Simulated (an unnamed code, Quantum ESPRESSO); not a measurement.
# Quantum ESPRESSO and the unnamed code on the carriers of MgS

Aim: do two plane-wave programs agree on the gap, masses and deformation potentials of MgS?

Main program and level: Quantum ESPRESSO 7.5 and the unnamed code; DFT LDA, scalar-relativistic, plane waves, GBRV ultrasoft pseudopotentials, in the first sound run; inputs show where later runs differ.

## Step 1: The starting structure

Symmetry: P6_3mc, No. 186, hexagonal system. Conventional cell: a = 3.984 Å, b = 3.984 Å, c = 6.356 Å, α = 90.00°, β = 90.00°, γ = 120.00°. Nearest to Mg lie 4 S at 2.42 to 2.43 Å. Nearest to S lie 4 Mg at 2.42 to 2.43 Å. Farther neighbours and most contacts between anions are not listed.

## Step 2: Ground state, Quantum ESPRESSO

The self-consistent density of the unstrained cell, on which its band runs build.

Input file scf.in:

```
 &control
    calculation='scf',
    prefix='x',
    outdir='./tmp',
    pseudo_dir='./pseudo',
    tprnfor=.true.,
    tstress=.true.,
 /
 &system
    ibrav=0,
    nat=4,
    ntyp=2,
    ecutwfc=45.0,
    ecutrho=270.0,
    occupations='fixed',
    nbnd=18,
 /
 &electrons
    conv_thr=1.0d-12,
    mixing_beta=0.7,
    electron_maxstep=100,
 /
ATOMIC_SPECIES
 Mg     24.3050  Mg.upf
 S      32.0600  S.upf
CELL_PARAMETERS angstrom
     3.984064570    0.000000000    0.000000000
    -1.992032285    3.450301127    0.000000000
     0.000000000    0.000000000    6.356290860
ATOMIC_POSITIONS crystal
 Mg     0.666666667   0.333333333   0.496539184
 Mg     0.333333333   0.666666667   0.996539184
 S      0.333333333   0.666666667   0.378459815
 S      0.666666667   0.333333333   0.878459816
K_POINTS automatic
 6 6 4 0 0 0
```

Run with:

```sh
$ OMP_NUM_THREADS=1 mpirun -n 4 pw.x -nk 4 -in scf.in > scf.out
```

Log:

```text
Program PWSCF v.7.5

     This program is part of the open-source Quantum ESPRESSO suite
     for quantum simulation of materials; please cite
         "P. Giannozzi et al., J. Phys.:Condens. Matter 21 395502 (2009);
         "P. Giannozzi et al., J. Phys.:Condens. Matter 29 465901 (2017);
         "P. Giannozzi et al., J. Chem. Phys. 152 154105 (2020);
     in publications or presentations arising from this work. More details at

     Message from routine setup:
     using ibrav=0 with symmetry is DISCOURAGED, use correct ibrav instead

     G-vector sticks info
     --------------------
     sticks:   dense  smooth     PW     G-vecs:    dense   smooth      PW
     Sum        1045     703    211                44151    24045    3933

     Using Slab Decomposition

     bravais-lattice index     =            0
     lattice parameter (alat)  =       7.5288  a.u.
     unit-cell volume          =     589.6356 (a.u.)^3
     number of atoms/cell      =            4
     number of atomic types    =            2
     number of electrons       =        32.00
     number of Kohn-Sham states=           18
     kinetic-energy cutoff     =      45.0000  Ry
     charge density cutoff     =     270.0000  Ry
     scf convergence threshold =      1.0E-12
     mixing beta               =       0.7000
     number of iterations used =            8  plain     mixing
     Exchange-correlation=  SLA  PZ   NOGX NOGC
                           (   1   1   0   0   0   0   0)

     celldm(1)=   7.528791  celldm(2)=   0.000000  celldm(3)=   0.000000
     celldm(4)=   0.000000  celldm(5)=   0.000000  celldm(6)=   0.000000

     crystal axes: (cart. coord. in units of alat)
               a(1) = (   1.000000   0.000000   0.000000 )
               a(2) = (  -0.500000   0.866025   0.000000 )
               a(3) = (   0.000000   0.000000   1.595429 )

     reciprocal axes: (cart. coord. in units 2 pi/alat)
               b(1) = (  1.000000  0.577350 -0.000000 )
               b(2) = (  0.000000  1.154701  0.000000 )
               b(3) = (  0.000000 -0.000000  0.626791 )

     PseudoPot. # 1 for Mg read from file:
     ./pseudo/Mg.upf
     Pseudo is Ultrasoft, Zval = 10.0
     Using radial grid of  821 points,  7 beta functions with:
                l(1) =   0
                l(2) =   0
                l(3) =   0
                l(4) =   1
                l(5) =   1
                l(6) =   2
                l(7) =   2
     Q(r) pseudized with  8 coefficients,  rinner =    1.200   1.200   1.200
                                                       1.200   1.200

     PseudoPot. # 2 for S  read from file:
     ./pseudo/S.upf
     Pseudo is Ultrasoft + core correction, Zval =  6.0
     Using radial grid of  907 points,  6 beta functions with:
                l(1) =   0
                l(2) =   0
                l(3) =   1
                l(4) =   1
                l(5) =   2
                l(6) =   2
     Q(r) pseudized with  8 coefficients,  rinner =    1.300   1.300   1.300
                                                       1.300   1.300

     atomic species   valence    mass     pseudopotential
     Mg               10.00    24.30500     Mg( 1.00)
     S                 6.00    32.06000     S ( 1.00)

     12 Sym. Ops. (no inversion) found ( 6 have fractional translation)

   Cartesian axes

     site n.     atom                  positions (alat units)
         1        Mg     tau(   1) = (   0.5000000   0.2886751   0.7921929  )
         2        Mg     tau(   2) = (  -0.0000000   0.5773503   1.5899072  )
         3        S      tau(   3) = (  -0.0000000   0.5773503   0.6038056  )
         4        S      tau(   4) = (   0.5000000   0.2886751   1.4015200  )

     number of k points=    21
                       cart. coord. in units 2pi/alat
        k(    1) = (   0.0000000   0.0000000   0.0000000), wk =   0.0138889
        k(    2) = (   0.0000000   0.0000000   0.1566977), wk =   0.0277778
        k(    3) = (   0.0000000   0.0000000  -0.3133954), wk =   0.0138889
        k(    4) = (   0.0000000   0.1924501   0.0000000), wk =   0.0833333
        k(    5) = (   0.0000000   0.1924501   0.1566977), wk =   0.1666667
        k(    6) = (   0.0000000   0.1924501  -0.3133954), wk =   0.0833333
        k(    7) = (   0.0000000   0.3849002   0.0000000), wk =   0.0833333
        k(    8) = (   0.0000000   0.3849002   0.1566977), wk =   0.1666667
        k(    9) = (   0.0000000   0.3849002  -0.3133954), wk =   0.0833333
        k(   10) = (   0.0000000  -0.5773503   0.0000000), wk =   0.0416667
        k(   11) = (   0.0000000  -0.5773503   0.1566977), wk =   0.0833333
        k(   12) = (   0.0000000  -0.5773503  -0.3133954), wk =   0.0416667
        k(   13) = (   0.1666667   0.2886751   0.0000000), wk =   0.0833333
        k(   14) = (   0.1666667   0.2886751   0.1566977), wk =   0.1666667
        k(   15) = (   0.1666667   0.2886751  -0.3133954), wk =   0.0833333
        k(   16) = (   0.1666667   0.4811252   0.0000000), wk =   0.1666667
        k(   17) = (   0.1666667   0.4811252   0.1566977), wk =   0.3333333
        k(   18) = (   0.1666667   0.4811252  -0.3133954), wk =   0.1666667
        k(   19) = (   0.3333333   0.5773503   0.0000000), wk =   0.0277778
        k(   20) = (   0.3333333   0.5773503   0.1566977), wk =   0.0555556
        k(   21) = (   0.3333333   0.5773503  -0.3133954), wk =   0.0277778

     Dense  grid:    44151 G-vectors     FFT dimensions: (  40,  40,  64)

     Smooth grid:    24045 G-vectors     FFT dimensions: (  36,  36,  54)

     Initial potential from superposition of free atoms

     starting charge      31.3995, renormalised to      32.0000
     Starting wfcs are   18 randomized atomic wfcs

     per-process dynamical memory:    37.9 Mb

     Self-consistent Calculation

     iteration #  1     ecut=    45.00 Ry     beta= 0.70
     Davidson diagonalization with overlap
     ethr =  1.00E-02,  avg # of iterations =  5.5

     total energy              =    -298.59036522 Ry
     estimated scf accuracy    <       0.37661910 Ry

     iteration #  2     ecut=    45.00 Ry     beta= 0.70
     Davidson diagonalization with overlap
     ethr =  1.18E-03,  avg # of iterations =  2.4

     total energy              =    -298.71433803 Ry
     estimated scf accuracy    <       0.08488626 Ry

     iteration #  3     ecut=    45.00 Ry     beta= 0.70
     Davidson diagonalization with overlap
     ethr =  2.65E-04,  avg # of iterations =  2.9

     total energy              =    -298.72732490 Ry
     estimated scf accuracy    <       0.00246783 Ry

     iteration #  4     ecut=    45.00 Ry     beta= 0.70
     Davidson diagonalization with overlap
     ethr =  7.71E-06,  avg # of iterations = 10.0

     total energy              =    -298.72844599 Ry
     estimated scf accuracy    <       0.00115233 Ry

     iteration #  5     ecut=    45.00 Ry     beta= 0.70
     Davidson diagonalization with overlap
     ethr =  3.60E-06,  avg # of iterations =  3.3

     total energy              =    -298.72882201 Ry
     estimated scf accuracy    <       0.00026335 Ry

     iteration #  6     ecut=    45.00 Ry     beta= 0.70
     Davidson diagonalization with overlap
     ethr =  8.23E-07,  avg # of iterations =  2.2

     total energy              =    -298.72885644 Ry
     estimated scf accuracy    <       0.00000980 Ry

     iteration #  7     ecut=    45.00 Ry     beta= 0.70
     Davidson diagonalization with overlap
     ethr =  3.06E-08,  avg # of iterations =  4.8

     total energy              =    -298.72886576 Ry
     estimated scf accuracy    <       0.00000371 Ry

     iteration #  8     ecut=    45.00 Ry     beta= 0.70
     Davidson diagonalization with overlap
     ethr =  1.16E-08,  avg # of iterations =  2.0

     total energy              =    -298.72886556 Ry
     estimated scf accuracy    <       0.00000102 Ry

     iteration #  9     ecut=    45.00 Ry     beta= 0.70
     Davidson diagonalization with overlap
     ethr =  3.18E-09,  avg # of iterations =  3.4

     total energy              =    -298.72886593 Ry
     estimated scf accuracy    <          2.8E-09 Ry

     iteration # 10     ecut=    45.00 Ry     beta= 0.70
     Davidson diagonalization with overlap
     ethr =  8.77E-12,  avg # of iterations = 10.1

     total energy              =    -298.72886596 Ry
     estimated scf accuracy    <          5.2E-09 Ry

     iteration # 11     ecut=    45.00 Ry     beta= 0.70
     Davidson diagonalization with overlap
     ethr =  8.77E-12,  avg # of iterations =  1.1

     total energy              =    -298.72886596 Ry
     estimated scf accuracy    <          2.4E-09 Ry

     iteration # 12     ecut=    45.00 Ry     beta= 0.70
     Davidson diagonalization with overlap
     ethr =  7.42E-12,  avg # of iterations =  2.0

     total energy              =    -298.72886596 Ry
     estimated scf accuracy    <          9.7E-11 Ry

     iteration # 13     ecut=    45.00 Ry     beta= 0.70
     Davidson diagonalization with overlap
     ethr =  3.04E-13,  avg # of iterations =  3.7

     End of self-consistent calculation

          k = 0.0000 0.0000 0.0000 (  2941 PWs)   bands (ev):

   -69.8542 -69.8540 -37.2977 -37.2942 -37.2929 -37.2929 -37.2922 -37.2922
    -8.2787  -7.4652  -0.1944   2.6467   2.6467   3.0877   3.0877   3.2325
     6.5810   7.7964

          k = 0.0000 0.0000 0.1567 (  2960 PWs)   bands (ev):

   -69.8541 -69.8541 -37.2972 -37.2948 -37.2928 -37.2928 -37.2923 -37.2923
    -8.1759  -7.6045   0.1898   2.4723   2.7075   2.7075   3.0192   3.0192
     7.2946   7.9502

          k = 0.0000 0.0000-0.3134 (  2978 PWs)   bands (ev):

   -69.8541 -69.8541 -37.2960 -37.2960 -37.2926 -37.2926 -37.2926 -37.2926
    -7.9080  -7.9080   1.1960   1.1960   2.8594   2.8594   2.8594   2.8594
     8.0682   8.0682

          k = 0.0000 0.1925 0.0000 (  2986 PWs)   bands (ev):

   -69.8541 -69.8540 -37.2975 -37.2944 -37.2934 -37.2930 -37.2929 -37.2924
    -8.1320  -7.3941   0.0305   1.8251   2.2495   2.4251   3.0205   3.1115
     7.5620   8.5648

          k = 0.0000 0.1925 0.1567 (  2995 PWs)   bands (ev):

   -69.8541 -69.8541 -37.2971 -37.2949 -37.2933 -37.2930 -37.2929 -37.2925
    -8.0369  -7.5178   0.3232   1.8017   2.0523   2.5034   2.8919   2.9231
     7.9413   8.7387

          k = 0.0000 0.1925-0.3134 (  2996 PWs)   bands (ev):

   -69.8541 -69.8541 -37.2960 -37.2960 -37.2931 -37.2931 -37.2927 -37.2927
    -7.7914  -7.7914   1.0467   1.0467   2.4197   2.4197   2.7038   2.7038
     8.6667   8.6667

          k = 0.0000 0.3849 0.0000 (  3014 PWs)   bands (ev):

   -69.8541 -69.8540 -37.2969 -37.2948 -37.2945 -37.2941 -37.2934 -37.2926
    -7.7804  -7.2749   0.4813   0.7348   1.1412   2.0782   2.6899   2.8468
     8.0692   8.5793

          k = 0.0000 0.3849 0.1567 (  3005 PWs)   bands (ev):

   -69.8541 -69.8540 -37.2967 -37.2954 -37.2943 -37.2939 -37.2933 -37.2927
    -7.7107  -7.3535   0.2549   0.7393   1.4575   2.1748   2.7146   2.7221
     7.8226   8.3928

          k = 0.0000 0.3849-0.3134 (  3006 PWs)   bands (ev):

[...]
8.0447   8.0447

          k = 0.0000-0.5774 0.0000 (  3038 PWs)   bands (ev):

[...]
7.7457   8.2496

          k = 0.0000-0.5774 0.1567 (  3020 PWs)   bands (ev):

[...]
7.5413   7.9060

          k = 0.0000-0.5774-0.3134 (  3004 PWs)   bands (ev):

[...]
7.6806   7.6806

          k = 0.1667 0.2887 0.0000 (  3000 PWs)   bands (ev):

[...]
8.7035   9.2606

          k = 0.1667 0.2887 0.1567 (  3005 PWs)   bands (ev):

[...]
8.4922   9.0991

          k = 0.1667 0.2887-0.3134 (  3010 PWs)   bands (ev):

[...]
8.6676   8.6676

          k = 0.1667 0.4811 0.0000 (  3013 PWs)   bands (ev):

[...]
8.2412   8.8157

          k = 0.1667 0.4811 0.1567 (  3010 PWs)   bands (ev):

[...]
8.1186   8.9055

          k = 0.1667 0.4811-0.3134 (  3020 PWs)   bands (ev):

   -69.8540 -69.8540 -37.2963 -37.2963 -37.2941 -37.2941 -37.2934 -37.2934
    -7.3983  -7.3983   0.1496   0.1496   1.7019   1.7019   2.5799   2.5799
     8.3029   8.3029

          k = 0.3333 0.5774 0.0000 (  2994 PWs)   bands (ev):

   -69.8540 -69.8540 -37.2958 -37.2958 -37.2944 -37.2944 -37.2944 -37.2935
    -7.3357  -7.3357   0.5875   0.8223   0.8223   1.7917   1.7948   1.7948
     7.8094  10.1155

          k = 0.3333 0.5774 0.1567 (  3015 PWs)   bands (ev):

   -69.8540 -69.8540 -37.2961 -37.2961 -37.2943 -37.2941 -37.2941 -37.2936
    -7.3315  -7.3315   0.4872   0.4872   0.7250   1.5603   2.2918   2.2918
     8.3355   9.5318

          k = 0.3333 0.5774-0.3134 (  3024 PWs)   bands (ev):

   -69.8540 -69.8540 -37.2964 -37.2964 -37.2940 -37.2940 -37.2939 -37.2939
    -7.3273  -7.3273   0.2747   0.2747   1.0991   1.0991   2.6867   2.6867
     8.8814   8.8815

     highest occupied, lowest unoccupied level (ev):     3.2325    6.5810

!    total energy              =    -298.72886596 Ry
     estimated scf accuracy    <          7.4E-13 Ry

     The total energy is the sum of the following terms:
     one-electron contribution =    -227.29084046 Ry
     hartree contribution      =     114.49998768 Ry
     xc contribution           =     -49.89316106 Ry
     ewald contribution        =    -136.04485212 Ry

     convergence has been achieved in  13 iterations

     Forces acting on atoms (cartesian axes, Ry/au):

     atom    1 type  1   force =     0.00000000   -0.00000000    0.00000294
     atom    2 type  1   force =     0.00000000    0.00000000    0.00000294
     atom    3 type  2   force =     0.00000000    0.00000000   -0.00000294
     atom    4 type  2   force =     0.00000000   -0.00000000   -0.00000294

     Total force =     0.000006     Total SCF correction =     0.000000

     Computing stress (Cartesian axis) and pressure

          total   stress  (Ry/bohr**3)                   (kbar)     P=        0.05
   0.00000040   0.00000000   0.00000000            0.06        0.00        0.00
   0.00000000   0.00000040   0.00000000            0.00        0.06        0.00
   0.00000000   0.00000000   0.00000025            0.00        0.00        0.04

     Writing all to output data dir ./tmp/x.save/ :
     XML data file, charge density, pseudopotentials, collected wavefunctions

   JOB DONE.
```

Elapsed: 14 s, on 4 MPI ranks of Arm Neoverse V1, shared host; peak memory 0.14 GiB; 55 s of CPU time.

This step gave:

| Item | Value |
| --- | --- |
| free energy | -4064.4133 eV |
| energy per atom | -1016.1033 eV |
| volume per atom | 21.84 Å³ |
| pressure | 0.005333 GPa |
| gap on the ground-state mesh | 3.349 eV |

At this level the gap is 3.35 eV on the k-mesh of the self-consistent run, which can miss the band edges.

(Part 1 of 4 ends here.)

[Launcher and loader lines and one remark on files are left out of these logs.]

[Logs are printed without paths, hosts, clocks, repeated set-up lines and the standing remarks that a program may print on its own settings, such as how far it seeks lower states.]

[Hosts, paths, dates, database ids (printed as entryN), source tags and the programs' standing remarks are cut or masked in the printed files.]
